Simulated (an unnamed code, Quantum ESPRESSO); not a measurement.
# Bilayer H-MoS2: surface electronic structure, part 2 of 3

Wanted: the bands by layer, the work function or ionisation potential, and valence spectra of bilayer H-MoS2.

What experiments report for this system:
- Band energy, lower valence subband at Gamma, binding energy against Fermi level (approximate): 1.9 eV (ARPES; MBE-grown, nominal 1.4 ML, bilayer growth on graphene/Ir(111); 20 K; Mixed-thickness sample (1.4 ML total coverage); relative to the substrate-dependent Fermi level). “Narrow photoluminescence peak of epitaxial MoS2 on graphene/Ir(111)”, 2018, arxiv:1809.01886.
- Band energy, splitting of the two upper valence bands at Gamma (interlayer coupling of S pz): 720 meV (static ARPES, 80 eV photons; epitaxial bilayer on Ag(111); 70 K; Bilayer supported on metallic Ag(111), not freestanding). “Momentum-resolved linear dichroism in bilayer MoS2”, 2019, arxiv:1910.01848.
- Band energy, valence band maximum at Gamma relative to Fermi level, bilayer: -1.25 eV (ARPES; CVD bilayer flake transferred onto epitaxial graphene on SiC; 300 K; Referenced to the Fermi level, so depends on doping and band alignment with the graphene/SiC substrate). “Large area molybdenum disulphide- epitaxial graphene vertical Van der Waals heterostructures”, 2016, pmc:4894673.

The unnamed code and Quantum ESPRESSO 7.5; DFT, PBEsol, plane-wave PAW, default files, scalar-relativistic (the session's first sound run).

So far, gap on the k-mesh (eV): step 2 (the crystal that the slab is cut from) 0.841.

## 4. Bands by layer (continued)

This run's widths, added to any smearing of the DOS itself: Gaussian 0.2 eV, Lorentzian 0.2 eV. The intensity by binding energy, zero at the valence-band maximum; values in % of the maximum within 13 eV:

| binding energy (eV) | 21.2 eV | 60 eV | 1486.7 eV | 9251.7 eV |
| --- | --- | --- | --- | --- |
| -1.0 | 1.18 | 0.835 | 0.466 | 0.114 |
| -0.5 | 1.87 | 1.30 | 0.736 | 0.171 |
| 0.0 | 5.14 | 3.43 | 2.07 | 0.484 |
| 0.5 | 15.2 | 9.86 | 6.07 | 1.22 |
| 1.0 | 64.5 | 42.0 | 25.1 | 4.33 |
| 1.5 | 94.2 | 64.7 | 35.3 | 6.70 |
| 2.0 | 67.4 | 50.1 | 23.3 | 5.04 |
| 2.5 | 89.7 | 65.8 | 32.9 | 7.64 |
| 3.0 | 69.2 | 49.1 | 25.8 | 5.56 |
| 3.5 | 68.6 | 48.2 | 25.5 | 5.35 |
| 4.0 | 85.8 | 63.0 | 32.7 | 8.23 |
| 4.5 | 81.9 | 63.8 | 34.2 | 12.2 |
| 5.0 | 49.9 | 37.7 | 19.9 | 6.20 |
| 5.5 | 47.5 | 35.1 | 17.7 | 4.50 |
| 6.0 | 78.2 | 56.1 | 28.7 | 7.04 |
| 6.5 | 46.1 | 32.7 | 17.2 | 4.81 |
| 7.0 | 10.1 | 7.38 | 3.94 | 1.29 |
| 7.5 | 2.53 | 1.94 | 1.07 | 0.382 |
| 8.0 | 1.42 | 1.16 | 0.675 | 0.289 |
| 8.5 | 0.958 | 0.864 | 0.536 | 0.276 |
| 9.0 | 0.707 | 0.729 | 0.488 | 0.298 |
| 9.5 | 0.550 | 0.682 | 0.496 | 0.351 |
| 10.0 | 0.443 | 0.708 | 0.561 | 0.448 |
| 10.5 | 0.366 | 0.827 | 0.708 | 0.619 |
| 11.0 | 0.309 | 1.12 | 1.02 | 0.953 |
| 11.5 | - | 1.86 | 1.78 | 1.73 |
| 12.0 | - | 4.67 | 4.59 | 4.55 |
| 12.5 | - | 44.6 | 44.0 | 43.6 |
| 13.0 | - | 87.5 | 88.9 | 90.1 |
| 13.5 | - | 42.3 | 43.7 | 46.6 |
| 14.0 | - | 17.6 | 19.0 | 21.7 |
| 14.5 | - | 11.0 | 12.3 | 15.0 |
| 15.0 | - | 5.18 | 6.03 | 7.62 |
| 15.5 | - | 1.16 | 1.24 | 1.42 |
| 16.0 | - | 0.627 | 0.630 | 0.673 |
| 16.5 | - | 0.434 | 0.423 | 0.436 |

Maxima picked by a test of local sharpness, so broad peaks and shoulders can be missing; peaks within 0.45 eV of a curve's cut are left out. Valence peaks, by row:

| photon energy (eV) | binding energy (eV) | height (% of the maximum within 13 eV) | main shell | its share (%) |
| --- | --- | --- | --- | --- |
| 21.2 | 5.909 | 78.42 | Mo 4d | 51.16 |
| 21.2 | 4.409 | 83.65 | Mo 4d | 50.5 |
| 21.2 | 3.809 | 96.27 | Mo 4d | 55.65 |
| 21.2 | 2.559 | 90.29 | S 3p | 50.02 |
| 21.2 | 1.409 | 100 | Mo 4d | 68.2 |
| 60 | 12.81 | 100 | S 3s | 82.86 |
| 60 | 5.909 | 56.76 | S 3p | 54.91 |
| 60 | 4.409 | 65.18 | S 3p | 52.38 |
| 60 | 3.809 | 68.9 | S 3p | 50.51 |
| 60 | 2.509 | 66.09 | S 3p | 56.76 |
| 60 | 1.409 | 67.74 | Mo 4d | 59.24 |
| 1487 | 12.81 | 100 | S 3s | 88.22 |
| 1487 | 5.909 | 28.86 | Mo 4d | 57.5 |
| 1487 | 4.459 | 34.94 | Mo 4d | 50.08 |
| 1487 | 3.809 | 35.99 | Mo 4d | 61.56 |
| 1487 | 2.559 | 33.37 | Mo 4d | 55.79 |
| 1487 | 1.409 | 38.01 | Mo 4d | 74.2 |
| 9252 | 12.86 | 100 | S 3s | 97.19 |
| 9252 | 5.909 | 7.115 | S 3s | 31.69 |
| 9252 | 4.459 | 12.52 | S 3s | 55.26 |
| 9252 | 2.559 | 7.758 | S 3s | 43.73 |
| 9252 | 1.409 | 7.086 | Mo 4d | 52.9 |

From the valence-band maximum. The planar mean, electrostatic potential by z:

| z (Å) | planar mean, electrostatic potential (eV) |
| --- | --- |
| 0.0 | 5.30 |
| 0.5 | 5.30 |
| 1.0 | 5.30 |
| 1.5 | 5.30 |
| 2.0 | 5.30 |
| 2.5 | 5.30 |
| 3.0 | 5.30 |
| 3.5 | 5.30 |
| 4.0 | 5.30 |
| 4.5 | 5.30 |
| 5.0 | 5.29 |
| 5.5 | 5.24 |
| 6.0 | 5.01 |
| 6.5 | 3.87 |
| 7.0 | -1.68 |
| 7.5 | -8.27 |
| 8.0 | -8.49 |
| 8.5 | -8.45 |
| 9.0 | -18.2 |
| 9.5 | -17.1 |
| 10.0 | -7.67 |
| 10.5 | -8.76 |
| 11.0 | -7.86 |
| 11.5 | -0.463 |
| 12.0 | 3.78 |
| 12.5 | 2.89 |
| 13.0 | -4.24 |
| 13.5 | -8.81 |
| 14.0 | -7.80 |
| 14.5 | -11.1 |
| 15.0 | -19.6 |
| 15.5 | -14.5 |
| 16.0 | -7.21 |
| 16.5 | -8.92 |
| 17.0 | -6.63 |
| 17.5 | 1.61 |
| 18.0 | 4.56 |
| 18.5 | 5.15 |
| 19.0 | 5.27 |
| 19.5 | 5.29 |
| 20.0 | 5.30 |
| 20.5 | 5.30 |
| 21.0 | 5.30 |
| 21.5 | 5.30 |
| 22.0 | 5.30 |
| 22.5 | 5.30 |
| 23.0 | 5.30 |
| 23.5 | 5.30 |
| 24.0 | 5.30 |

Shapes are the site's partial DOS without matrix elements, which overweights lines from ligand s bands. Intensity against emission energy less the core level's binding energy, zero at the valence-band maximum; read off at these points; values in % of the unpolarised maximum:

| emission energy less the core level's binding energy (eV) | S K-beta | S K-beta, E along x | S K-beta, E along y | S K-beta, E along z | S L2,3 | Mo L-beta2 |
| --- | --- | --- | --- | --- | --- | --- |
| -16.50 | 0.404 | 0.394 | 0.394 | 0.425 | 0.109 | 2.74 |
| -16.00 | 0.478 | 0.464 | 0.464 | 0.508 | 0.170 | 3.36 |
| -15.50 | 0.625 | 0.595 | 0.595 | 0.685 | 0.666 | 4.30 |
| -15.00 | 1.000 | 0.926 | 0.926 | 1.15 | 5.41 | 5.83 |
| -14.50 | 1.67 | 1.59 | 1.59 | 1.83 | 11.5 | 8.38 |
| -14.00 | 2.60 | 2.58 | 2.58 | 2.63 | 19.5 | 12.6 |
| -13.50 | 3.90 | 3.92 | 3.92 | 3.87 | 47.9 | 18.6 |
| -13.00 | 4.45 | 4.12 | 4.12 | 5.11 | 95.2 | 23.2 |
| -12.50 | 2.82 | 2.36 | 2.36 | 3.74 | 50.1 | 21.3 |
| -12.00 | 1.49 | 1.35 | 1.35 | 1.78 | 2.55 | 15.3 |
| -11.50 | 1.23 | 1.19 | 1.19 | 1.32 | 0.500 | 10.8 |
| -11.00 | 1.27 | 1.26 | 1.26 | 1.30 | 0.259 | 8.64 |
| -10.50 | 1.43 | 1.43 | 1.43 | 1.43 | 0.163 | 7.89 |
| -10.00 | 1.68 | 1.70 | 1.70 | 1.65 | 0.114 | 8.00 |
| -9.50 | 2.06 | 2.10 | 2.10 | 2.00 | 0.0855 | 8.79 |
| -9.00 | 2.64 | 2.70 | 2.70 | 2.52 | 0.0683 | 10.3 |
| -8.50 | 3.59 | 3.70 | 3.70 | 3.38 | 0.0581 | 12.9 |
| -8.00 | 5.37 | 5.57 | 5.57 | 4.97 | 0.0539 | 17.2 |
| -7.50 | 9.77 | 10.2 | 10.2 | 8.99 | 0.0674 | 24.8 |
| -7.00 | 24.3 | 25.5 | 25.5 | 21.8 | 0.435 | 37.4 |
| -6.50 | 55.6 | 60.7 | 60.7 | 45.6 | 1.41 | 54.2 |
| -6.00 | 77.2 | 86.9 | 86.9 | 57.7 | 2.13 | 67.9 |
| -5.50 | 68.1 | 73.8 | 73.8 | 56.8 | 1.89 | 74.4 |
| -5.00 | 70.0 | 64.9 | 64.9 | 80.1 | 3.48 | 80.8 |
| -4.50 | 87.6 | 77.5 | 77.5 | 108 | 6.90 | 90.3 |
| -4.08 | 92.1 | 90.9 | 90.9 | 94.4 | 4.55 | 96.9 |
| -4.00 | 91.8 | 92.9 | 92.9 | 89.7 | 3.99 | 97.8 |
| -3.88 | 90.8 | 94.7 | 94.7 | 83.1 | 3.35 | 98.8 |
| -3.50 | 81.5 | 87.6 | 87.6 | 69.1 | 1.90 | 100.0 |
| -3.00 | 82.3 | 80.7 | 80.7 | 85.5 | 2.16 | 99.3 |
| -2.50 | 98.7 | 87.4 | 87.4 | 121 | 3.42 | 97.6 |
| -2.38 | 99.9 | 87.8 | 87.8 | 124 | 3.17 | 97.1 |
| -2.28 | 99.5 | 87.0 | 87.0 | 124 | 2.85 | 96.7 |
| -2.00 | 92.7 | 79.8 | 79.8 | 118 | 1.92 | 96.1 |
| -1.50 | 72.5 | 60.5 | 60.5 | 96.4 | 1.58 | 94.4 |
| -1.00 | 42.6 | 36.0 | 36.0 | 55.9 | 0.812 | 81.7 |
| -0.50 | 19.0 | 15.8 | 15.8 | 25.3 | 0.362 | 58.3 |
| 0.00 | 9.25 | 7.32 | 7.32 | 13.1 | 0.163 | 37.7 |
| 0.50 | 5.19 | 4.35 | 4.35 | 6.86 | 0.0248 | 24.7 |
| 1.00 | 3.45 | 3.02 | 3.02 | 4.31 | 0.0140 | 17.1 |

Window up to 2.2 eV. Shell moments, by row:

| element | shell | occupied states an atom | centre of occupied part (eV) | rms width of occupied part (eV) | centre up to the window's top (eV) | rms width up to the window's top (eV) |
| --- | --- | --- | --- | --- | --- | --- |
| S | 3s | 1.747 | -12.07 | 3.104 | -11.82 | 3.592 |
| S | 3p | 4.215 | -3.888 | 2.015 | -3.188 | 2.662 |
| Mo | 5s | 0.5221 | -10.36 | 4.706 | -9.528 | 5.483 |
| Mo | 5p* | 0.321 | -4.661 | 3.611 | -2.726 | 4.242 |
| Mo | 4d | 5.228 | -4.198 | 3.153 | -2.422 | 3.816 |

Shapes are the site's partial DOS without matrix elements, which overweights lines from ligand s bands. Emission peaks, by row:

| line | energy (eV) | height (%) |
| --- | --- | --- |
| S K-beta | -5.959 | 77.52 |
| S K-beta | -4.109 | 92.07 |
| S K-beta | -2.359 | 100 |
| S K-beta, E along x | -5.959 | 87.4 |
| S K-beta, E along x | -3.859 | 94.91 |
| S K-beta, E along x | -2.409 | 87.87 |
| S K-beta, E along y | -5.959 | 87.4 |
| S K-beta, E along y | -3.859 | 94.91 |
| S K-beta, E along y | -2.409 | 87.87 |
| S K-beta, E along z | -6.009 | 57.76 |
| S K-beta, E along z | -4.459 | 108.3 |
| S K-beta, E along z | -2.309 | 124.6 |
| S L2,3 | -12.86 | 100 |
| S L2,3 | -4.459 | 6.972 |
| Mo L-beta2 | -12.86 | 23.49 |
| Mo L-beta2 | -3.509 | 100 |

The spectra weight each projected shell by its atomic cross section (Dirac–Hartree–Slater) and angular factor, for linear light with the analyser at 0° from the polarisation. Broadening, on top of any smearing of the DOS itself: a Gaussian of 0.2 eV and a Lorentzian of 0.2 eV plus 0 times the binding energy (full widths), Fermi edge at 300 K. Each atom is damped by exp[−depth/(λ cos θ)], θ = 45° from the normal, λ from the universal curve. Curves are cut 10 eV under the photon energy, above any shell that the free atom's threshold puts out of reach, or at the lower edge of the window: 11.2 eV at 21.2 eV, 16.9 eV at 60 eV, 16.9 eV at 1486.7 eV and 16.9 eV at 9251.7 eV. A star in tables and legends marks shells that hold the states left over by the projection (1.1 % of the filled ones), a stand-in for orbitals that the files don't project on. Dipole terms alone, which is rough above 3 keV; no background, satellites or final-state effects.

How the area divides among the shells (%):

| shell | 21.2 eV | 60 eV | 1486.7 eV | 9251.7 eV |
| --- | --- | --- | --- | --- |
| S 3s | 0.0 | 25.2 | 41.3 | 79.7 |
| S 3p | 45.1 | 38.2 | 18.2 | 4.3 |
| Mo 5s | 0.0 | 0.4 | 1.3 | 6.5 |
| Mo 4d | 54.8 | 36.3 | 38.9 | 9.1 |

Regions along c: top from 14.3 to 20.6 Å, middle from 10.0 to 14.3 Å.

States with weight above 0.08 nearest the zero at K of the zone, within the window kept, -7.0 to 2.5 eV (levels that the program groups as degenerate share a row):

| E (eV) | weight, total | weight, top | weight, middle |
| --- | --- | --- | --- |
| -5.56 | 2.00 | 0.49 | 1.02 |
| -5.05 | 1.00 | 0.33 | 0.33 |
| -4.82 | 1.00 | 0.30 | 0.39 |
| -4.37 | 2.00 | 0.69 | 0.62 |
| -3.67 | 2.00 | 0.69 | 0.63 |
| -2.78 | 2.00 | 0.58 | 0.84 |
| -0.73 | 1.00 | 0.43 | 0.14 |
| -0.58 | 1.00 | 0.44 | 0.12 |
| 1.27 | 2.00 | 0.88 | 0.25 |
| 1.93 | 1.00 | 0.35 | 0.31 |

States with weight above 0.08 nearest the zero at Γ of the zone, within the window kept, -7.0 to 2.5 eV (levels that the program groups as degenerate share a row):

| E (eV) | weight, total | weight, top | weight, middle |
| --- | --- | --- | --- |
| -3.24 | 2.00 | 0.82 | 0.37 |
| -3.23 | 2.00 | 0.83 | 0.34 |
| -2.08 | 2.00 | 0.72 | 0.56 |
| -2.04 | 2.00 | 0.73 | 0.55 |
| -1.92 | 1.00 | 0.39 | 0.22 |
| -1.01 | 1.00 | 0.40 | 0.19 |
| 0.00 | 1.00 | 0.24 | 0.52 |
| 2.27 | 2.00 | 0.53 | 0.94 |
| 2.32 | 2.00 | 0.70 | 0.60 |
| 2.50 | 2.00 | 0.80 | 0.40 |

States with weight above 0.08 nearest the zero at M of the zone, within the window kept, -7.0 to 2.5 eV (levels that the program groups as degenerate share a row):

| E (eV) | weight, total | weight, top | weight, middle |
| --- | --- | --- | --- |
| -2.78 | 1.00 | 0.29 | 0.42 |
| -2.55 | 1.00 | 0.32 | 0.37 |
| -1.58 | 1.00 | 0.29 | 0.42 |
| -1.39 | 1.00 | 0.39 | 0.22 |
| -1.39 | 1.00 | 0.29 | 0.42 |
| -1.30 | 1.00 | 0.37 | 0.25 |
| 1.84 | 1.00 | 0.47 | 0.06 |
| 1.88 | 1.00 | 0.47 | 0.05 |
| 2.25 | 1.00 | 0.42 | 0.16 |
| 2.47 | 1.00 | 0.43 | 0.13 |

The largest force component on a free atom is 0.097 eV/Å. The relaxation held a dispersion term that this run leaves out, so the two needn't agree; the term doesn't enter the levels.

## 5. Quantum ESPRESSO: self-consistent run

This step: DFT, PBEsol, plane waves, ultrasoft GBRV pseudopotentials, scalar-relativistic (Quantum ESPRESSO 7.5).

The main run's cell is run in Quantum ESPRESSO, with other potentials, to see which digits hang on the program.

Input file scf.in:

```
&control
  calculation = 'scf'
  prefix = 'pes'
  outdir = './tmp'
  pseudo_dir = './pp'
  tprnfor = .true.
/
&system
  ibrav = 0
  nat = 6
  ntyp = 2
  ecutwfc = 40.0
  ecutrho = 200.0
  occupations = 'smearing'
  nbnd = 34
  smearing = 'fd'
  degauss = 0.00147
/
&electrons
  conv_thr = 3.6e-08
  mixing_beta = 0.3
  electron_maxstep = 120
  mixing_mode = 'local-TF'
/
ATOMIC_SPECIES
S 32.0600 s_pbesol_v1.4.uspp.F.UPF
Mo 95.9500 mo_pbesol_v1.uspp.F.UPF
CELL_PARAMETERS angstrom
 3.112862662 0.000000000 -0.000000000
 -1.556431331 2.695818144 0.000000000
 -0.000000000 0.000000000 24.292296000
ATOMIC_POSITIONS crystal
S 0.333333333 0.666666667 0.685088443
Mo 0.666666667 0.333333333 0.620703891
S 0.333333333 0.666666667 0.556332152
S 0.666666667 0.333333333 0.443667848
Mo 0.333333333 0.666666667 0.379296109
S 0.666666667 0.333333333 0.314911557
K_POINTS automatic
12 12 1 0 0 0
```

Run with:

```bash
$ OMP_NUM_THREADS=1 mpirun -n 4 pw.x -nk 4 -in scf.in > scf.out
```

Numbers from this step:

```yaml
free_energy: -5104.1189 eV
fermi_energy: 3.681 eV
gap_on_the_k_mesh: 1.022 eV
```

## 6. Quantum ESPRESSO: planar potential

pp.x writes the bare plus Hartree potential and average.x takes its planar mean, whose flat part in the vacuum is the vacuum level.

Input file pp.in:

```
&inputpp
  prefix = 'pes'
  outdir = './tmp'
  filplot = 'v.dat'
  plot_num = 11
/
```

Input file average.in:

```
1
v.dat
1.0
400
3
3.779
```

Run with:

```bash
$ OMP_NUM_THREADS=1 pp.x -in pp.in > pp.out
$ OMP_NUM_THREADS=1 average.x < average.in > average.out
```

Numbers from this step:

```yaml
ionisation_potential_upper_face: 5.308 eV
upper_vacuum_level_less_the_lowest_empty_level_kohn_sham_affinity: 4.286 eV
ionisation_potential_lower_face: 5.308 eV
```

From the valence-band maximum. The planar mean, electrostatic potential by z:

z (Å), planar mean, electrostatic potential (eV) and a bar from the least value:
```
      0.0        5.3 ##############################
      0.5        5.3 ##############################
      1.0        5.3 ##############################
      1.5        5.3 ##############################
      2.0        5.3 ##############################
      2.5        5.3 ##############################
      3.0        5.3 ##############################
      3.5        5.3 ##############################
      4.0        5.3 ##############################
      4.5        5.3 ##############################
      5.0        5.3 ##############################
      5.5        5.2 ##############################
      6.0        5.0 ##############################
      6.5        3.9 #############################
      7.0       -1.5 ########################
      7.5      -13.5 #############
      8.0      -11.1 ###############
      8.5       -8.2 ##################
      9.0      -25.4 ###
      9.5      -23.0 #####
     10.0       -7.1 ###################
     10.5      -12.4 ##############
     11.0      -12.3 ##############
     11.5       -0.2 #########################
     12.0        3.8 #############################
     12.5        2.9 ############################
     13.0       -4.8 #####################
     13.5      -14.7 ############
     14.0       -8.6 ##################
     14.5      -11.9 ###############
     15.0      -28.4 
     15.5      -17.7 #########
     16.0       -6.7 ###################
     16.5      -14.2 #############
     17.0       -9.1 #################
     17.5        1.7 ###########################
     18.0        4.6 #############################
     18.5        5.2 ##############################
     19.0        5.3 ##############################
     19.5        5.3 ##############################
     20.0        5.3 ##############################
     20.5        5.3 ##############################
     21.0        5.3 ##############################
     21.5        5.3 ##############################
     22.0        5.3 ##############################
     22.5        5.3 ##############################
     23.0        5.3 ##############################
     23.5        5.3 ##############################
     24.0        5.3 ##############################
```

## 7. Projected DOS and spectra

projwfc.x splits the states by atom and shell, which the spectra need, since each shell has its own cross section.

Input file projwfc.in:

```
&projwfc
  prefix = 'pes'
  outdir = './tmp'
  filpdos = 'pes'
  ngauss = 0
  degauss = 0.00882
  DeltaE = 0.05
  Emin = -26.32
  Emax = 15.68
/
```

Run with:

```bash
$ OMP_NUM_THREADS=1 mpirun -n 4 projwfc.x -in projwfc.in > projwfc.out
```

Numbers from this step:

```
gap from the DOS mesh                          : 1.022 eV
share of occupied states in no projected shell : 0.0078 of the occupied states in the window
```

This run's widths, added to any smearing of the DOS itself: Gaussian 0.2 eV, Lorentzian 0.2 eV plus 0.05 an eV of depth. Table of intensity by binding energy, zero at the valence-band maximum; values in % of the maximum within 13 eV:

| binding energy (eV) | 21.2 eV | 150 eV | 1486.7 eV | 5950 eV | 8047.8 eV |
| --- | --- | --- | --- | --- | --- |
| -1.0 | 1.76 | 1.96 | 2.01 | 0.877 | 0.728 |
| -0.5 | 2.73 | 2.87 | 3.01 | 1.27 | 1.04 |
| 0.0 | 6.76 | 6.40 | 7.21 | 2.94 | 2.38 |
| 0.5 | 19.3 | 15.9 | 19.4 | 7.44 | 5.84 |
| 1.0 | 71.9 | 56.5 | 69.8 | 25.5 | 19.6 |
| 1.5 | 91.3 | 89.9 | 93.5 | 35.1 | 27.3 |
| 2.0 | 57.7 | 84.2 | 67.2 | 26.9 | 21.6 |
| 2.5 | 75.7 | 99.4 | 86.0 | 34.6 | 27.9 |
| 3.0 | 65.3 | 75.3 | 71.2 | 28.3 | 22.7 |
| 3.5 | 66.8 | 74.9 | 72.1 | 28.5 | 22.7 |
| 4.0 | 75.4 | 90.5 | 84.7 | 35.6 | 29.2 |
| 4.5 | 65.6 | 86.8 | 79.9 | 37.7 | 32.4 |
| 5.0 | 45.5 | 60.2 | 54.4 | 24.6 | 20.7 |
| 5.5 | 44.5 | 58.0 | 51.0 | 21.5 | 17.8 |
| 6.0 | 57.3 | 73.3 | 64.8 | 27.0 | 22.2 |
| 6.5 | 36.1 | 47.4 | 41.9 | 18.1 | 15.2 |
| 7.0 | 12.6 | 17.4 | 15.4 | 7.17 | 6.17 |
| 7.5 | 4.92 | 6.92 | 6.50 | 3.31 | 2.91 |
| 8.0 | 2.78 | 4.17 | 4.20 | 2.42 | 2.20 |
| 8.5 | 1.86 | 3.10 | 3.38 | 2.22 | 2.07 |
| 9.0 | 1.36 | 2.64 | 3.13 | 2.32 | 2.21 |
| 9.5 | 1.05 | 2.51 | 3.25 | 2.66 | 2.58 |
| 10.0 | 0.838 | 2.67 | 3.75 | 3.33 | 3.27 |
| 10.5 | 0.688 | 3.18 | 4.80 | 4.54 | 4.49 |
| 11.0 | 0.577 | 4.35 | 6.95 | 6.84 | 6.80 |
| 11.5 | - | 7.11 | 11.8 | 11.9 | 11.9 |
| 12.0 | - | 15.2 | 25.8 | 26.4 | 26.3 |
| 12.5 | - | 40.1 | 69.0 | 70.9 | 70.8 |
| 13.0 | - | 54.4 | 94.0 | 97.9 | 98.0 |
| 13.5 | - | 35.6 | 61.7 | 65.9 | 66.2 |
| 14.0 | - | 20.4 | 35.4 | 38.8 | 39.3 |
| 14.5 | - | 12.7 | 22.2 | 25.0 | 25.4 |
| 15.0 | - | 7.66 | 13.4 | 15.2 | 15.5 |
| 15.5 | - | 4.13 | 7.11 | 7.89 | 8.03 |
| 16.0 | - | 2.51 | 4.24 | 4.58 | 4.64 |
| 16.5 | - | 1.75 | 2.90 | 3.07 | 3.09 |

Spectra as before, but with a recipe of its own (widths, and in some runs the light), which changes peak heights and what is resolved: Gaussian 0.2 eV, Lorentzian 0.2 eV plus 0.05 times the binding energy, unpolarised light, analyser at 45°, emission 45° from the normal, Fermi edge at 77 K; some photon energies differ too.

(Continued in part 3 of 3.)

[Logs are printed without paths, hosts, clocks, repeated set-up lines and the standing remarks that a program may print on its own settings, such as how far it seeks lower states.]

[Hosts, paths, dates, database ids (printed as entryN), source tags and the programs' standing remarks are cut or masked in the printed files.]

[Maps of the electrostatic potential energy from the unnamed code leave out the sawtooth potential of an applied field or a dipole correction, so their vacuum need not be flat; work functions include it.]
